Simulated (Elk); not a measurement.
**Optical spectrum of RbCl, level by level**

How far do the settings move the optical read-outs of RbCl? The cell comes from an older database entry, whose edges can differ from later determinations, mostly by under a per cent.

Main program and level: Elk 11.2.3 (patched build); DFT, PBE, all-electron APW+lo, Dirac cores, scalar-relativistic bands, independent-particle optical response without local fields.

This is a report of a sequence of runs, with most program output left out.

The database entry behind the starting cell differs from later determinations by our own check (about 0.5 % short), so it need not match the best structure at ambient conditions.

### Step 1. The starting structure

Symmetry: Fm-3m, No. 225, cubic system. The conventional cell has a = 6.548 Å, b = 6.548 Å, c = 6.548 Å, α = 90.00°, β = 90.00°, γ = 90.00°. Rb has 6 Cl at 3.27 Å nearest. Nearest to Cl lie 6 Rb at 3.27 Å. Farther neighbours and most contacts between anions are not listed.

Structure file:

```cif
data_structure
_symmetry_space_group_name_H-M 'Fm-3m'
_symmetry_Int_Tables_number 225
_cell_length_a 6.5480
_cell_length_b 6.5480
_cell_length_c 6.5480
_cell_angle_alpha 90.000
_cell_angle_beta 90.000
_cell_angle_gamma 90.000
_cell_volume 280.75
loop_
_atom_site_label
_atom_site_type_symbol
_atom_site_symmetry_multiplicity
_atom_site_Wyckoff_symbol
_atom_site_fract_x
_atom_site_fract_y
_atom_site_fract_z
_atom_site_occupancy
Rb1 Rb 4 a 0.00000 0.00000 0.00000 1
Cl1 Cl 4 b 0.50000 0.00000 0.00000 1
```

### Step 2. Ground state

First the ground state: is it a metal or has it a gap?

This step: DFT, PBE, all-electron APW+lo, Dirac cores, scalar-relativistic bands, ground state (Elk 11.2.3 (patched build)).

File elk.in:

```
tasks
  0
  120

xctype
  20

nempty
  14

lorbcnd
  .true.

rgkmax
  7.0

swidth
  0.0018375

maxscl
  100

epsengy
  1e-05

sppath
  './'

avec
  0.000000000000 6.186963332025 6.186963332025
  6.186963332025 0.000000000000 6.186963332025
  6.186963332025 6.186963332025 0.000000000000

atoms
  2
  'Rb.in'
  1
  0.000000000000 0.000000000000 0.000000000000   0.000 0.000 0.000
  'Cl.in'
  1
  0.500000000000 0.500000000000 0.500000000000   0.000 0.000 0.000

ngridk
  9 9 9
```

Command:

```bash
$ OMP_NUM_THREADS=4 elk
```

Run time: 9.5 s. Hardware: 4 threads of Arm Neoverse V1, shared host; peak memory 0.06 GiB.

Read-outs, printed or worked out from the files:

- total energy: -3443 Ha
- Fermi energy: 0.4535 eV
- DOS at the Fermi level: 2.00e-9 states/eV/cell
- gap on the k-mesh: 5.074 eV
- direct gap on the mesh: 5.074 eV

There is a gap, 5.07 eV on this mesh (points off the mesh can give less), so no carriers' term is needed.

### Step 3. Independent particles

The spectrum is a sum over vertical transitions between filled and empty bands at the fixed density, so many empty bands are needed.

This step: DFT, PBE, all-electron APW+lo, Dirac cores, scalar-relativistic bands, independent-particle optical response without local fields (Elk 11.2.3 (patched build)).

elk.in, as its differences from that of step 2:

```diff
@@ -1,4 +1,6 @@
 tasks
-  0
-  120
+  121
+
+optcomp
+  1 1
 
@@ -17,9 +19,7 @@
 swidth
-  0.0018375
+  0.0055124
 
-maxscl
-  100
-
-epsengy
-  1e-05
+wplot
+  400 100 0
+  0.0 0.80849
```

Command:

```bash
$ OMP_NUM_THREADS=4 elk
```

The job ended after 1.1 s (4 threads; peak memory 0.03 GiB).

This step gave:

```
electronic dielectric constant ε∞, mean over x, y and z (by symmetry where fewer were run) : 2.502
main peak of Im epsilon, first axis                                                        : 10.00 eV
```

The Im ε, E ∥ x has structure finer than the step of the table below, so its rows give means over 1 eV, whole bins alone (the curve runs from 0 to 21.9 eV). Peaks (eV: height): 7.9: 3.10, 10.0: 3.59, 15.5: 2.88, 17.9: 2.41, 20.3: 1.47.

Values under the direct gap are tails of Lorentzian lines. The Im ε, E ∥ x by photon energy; means over each step:

```csv
photon energy (eV),"Im ε, E ∥ x"
1,0.00502
2,0.0111
3,0.0204
4,0.0400
5,0.206
6,0.717
7,1.81
8,2.58
9,1.47
10,3.04
11,2.26
12,0.887
13,0.874
14,0.943
15,1.70
16,2.13
17,1.36
18,2.09
19,1.25
20,1.23
21,0.701
```

### Step 4. RPA with local fields

Local fields let the induced charge screen the field inside the cell, which as a rule lowers ε, most along directions where the density is uneven.

This step: DFT, PBE, all-electron APW+lo, Dirac cores, scalar-relativistic bands, RPA, optical limit (Elk 11.2.3 (patched build)).

elk.in, as its differences from that of step 3:

```diff
@@ -1,3 +1,9 @@
 tasks
-  121
+  320
+
+fxctype
+  1
+
+gmaxrf
+  2.2
```

Command:

```bash
$ OMP_NUM_THREADS=4 elk
```

Run time: 2.7 min. Hardware: 4 threads; peak memory 0.05 GiB; 10 min of CPU time.

Numbers from this step:

```
electronic dielectric constant ε∞, mean over x, y and z (by symmetry where fewer were run) : 2.152
main peak of Im epsilon, first axis                                                        : 10.84 eV
```

The runs together. Im ε against photon energy; read off at these points:

```csv
photon energy (eV),base run,RPA with local fields
0.0,0,-
1.0,0.00498,0.00363
2.0,0.0110,0.00806
3.0,0.0201,0.0148
4.0,0.0384,0.0287
5.0,0.150,0.124
6.0,0.797,0.656
7.0,1.90,1.28
8.0,2.93,2.20
9.0,1.20,0.807
10.0,3.59,1.92
10.8,2.87,2.46
11.0,1.99,2.04
12.0,0.919,1.01
13.0,0.889,0.741
14.0,1.05,0.690
15.0,1.53,0.554
15.5,2.87,0.778
16.0,2.19,0.990
17.0,1.10,1.20
17.9,2.40,1.09
18.0,2.26,1.13
19.0,1.21,1.02
20.0,1.28,0.676
20.3,1.46,0.777
21.0,0.623,0.946
```

ε∞ goes from 2.50 to 2.15 and the main peak, at 10.0 eV before, now lies at 10.8 eV (another peak of like height takes the lead), at 16 times the base run's time with the bands' step included (this step alone took 2.7 min, against 1.1 s).

### Step 5. ALDA kernel

ALDA on top of RPA lets exchange and correlation respond too.

This step: DFT, PBE, all-electron APW+lo, Dirac cores, scalar-relativistic bands, linear-response TDDFT with the ALDA kernel, optical limit (Elk 11.2.3 (patched build)).

elk.in, as its differences from that of step 4:

```diff
@@ -4,3 +4,3 @@
 fxctype
-  1
+  3
```

Command:

```bash
$ OMP_NUM_THREADS=4 elk
```

Wall time 2.8 min (4 threads); peak memory 0.15 GiB.

Numbers from this step:

* electronic dielectric constant ε∞, mean over x, y and z (by symmetry where fewer were run): 2.272
* main peak of Im epsilon, first axis: 10.78 eV

The Im ε has structure finer than the step of the table below, so its rows give means over 0.5 eV, whole bins alone (the curve runs from 0.0550 to 21.9 eV). Peaks (eV: height): RPA with local fields 7.98: 2.23, 10.84: 2.52, 17.71: 1.26; ALDA kernel 7.87: 2.48, 10.12: 2.51, 10.78: 2.56, 16.72: 1.47, 20.90: 1.06.

The runs together. Im ε against photon energy; means over each step:

```csv
photon energy (eV),RPA with local fields,ALDA kernel
0.5,0.00177,0.00213
1.0,0.00364,0.00438
1.5,0.00569,0.00687
2.0,0.00808,0.00979
2.5,0.0110,0.0134
3.0,0.0148,0.0183
3.5,0.0203,0.0253
4.0,0.0290,0.0369
4.5,0.0477,0.0622
5.0,0.130,0.178
5.5,0.384,0.537
6.0,0.615,0.887
6.5,0.839,1.22
7.0,1.21,1.67
7.5,1.53,2.04
8.0,2.06,2.13
8.5,1.57,1.35
9.0,0.851,0.840
9.5,1.05,1.33
10.0,1.88,2.31
10.5,2.06,2.22
11.0,2.15,2.08
11.5,1.69,1.43
12.0,0.983,0.835
12.5,0.769,0.660
13.0,0.759,0.696
13.5,0.678,0.643
14.0,0.674,0.705
14.5,0.589,0.670
15.0,0.583,0.698
15.5,0.787,1.02
16.0,0.981,1.26
16.5,1.00,1.37
17.0,1.16,1.35
17.5,1.20,1.28
18.0,1.17,1.19
18.5,1.18,1.16
19.0,1.01,1.01
19.5,0.767,0.794
20.0,0.691,0.780
20.5,0.819,0.966
21.0,0.891,0.965
21.5,0.689,0.727
```

Against “RPA with local fields”: ε∞ goes from 2.15 to 2.27 and the main peak stays at 10.8 eV, at about the same cost with the bands' step included (this step alone took 2.8 min, against 2.7 min).

### Step 6. The ladder

Times include the step that made the bands; memory is that of the last step alone.

Times are for 4 threads of Arm Neoverse V1, shared host. The runs compared:

```csv
no.,run,"electronic dielectric constant ε∞, mean over x, y and z (by symmetry where fewer were run)","main peak of Im epsilon, first axis (eV)",time,memory (GiB)
1,independent particles,2.502,10.00,11 s,0.03
2,RPA with local fields,2.152,10.84,2.9 min,0.05
3,ALDA kernel,2.272,10.78,2.9 min,0.15
```

### Step 7. What came out

```
electronic dielectric constant ε∞, mean over x, y and z (by symmetry where fewer were run) (independent particles) : 2.50
main peak of Im epsilon, first axis                                                                                : 10.0 eV
```

ε∞ moves most in “RPA with local fields” (-14 %) and “ALDA kernel, local fields included” (-9 %). On the mesh the gap is 5.07 eV and the least direct gap 5.07 eV. Across the runs of step 6 the electronic dielectric constant ε∞, mean over x, y and z (by symmetry where fewer were run) runs from 2.15 (RPA with local fields) to 2.50 (independent particles), while the wall time spans a factor of 17. In the base spectrum excitons and phonon-assisted transitions are missing, and so are local fields; PBE gaps are as a rule too small, which pulls the onset down and ε∞ up. The sum runs over mesh points, so small or evenly spaced maxima can still be ripples of the mesh.

[Machine, clock and banner lines and Python warnings are left out of the logs.]

[Logs are printed without paths, hosts, clocks, repeated set-up lines and the standing remarks that a program may print on its own settings, such as how far it seeks lower states.]

[Hosts, paths, dates, database ids (printed as entryN), source tags and the programs' standing remarks are cut or masked in the printed files.]
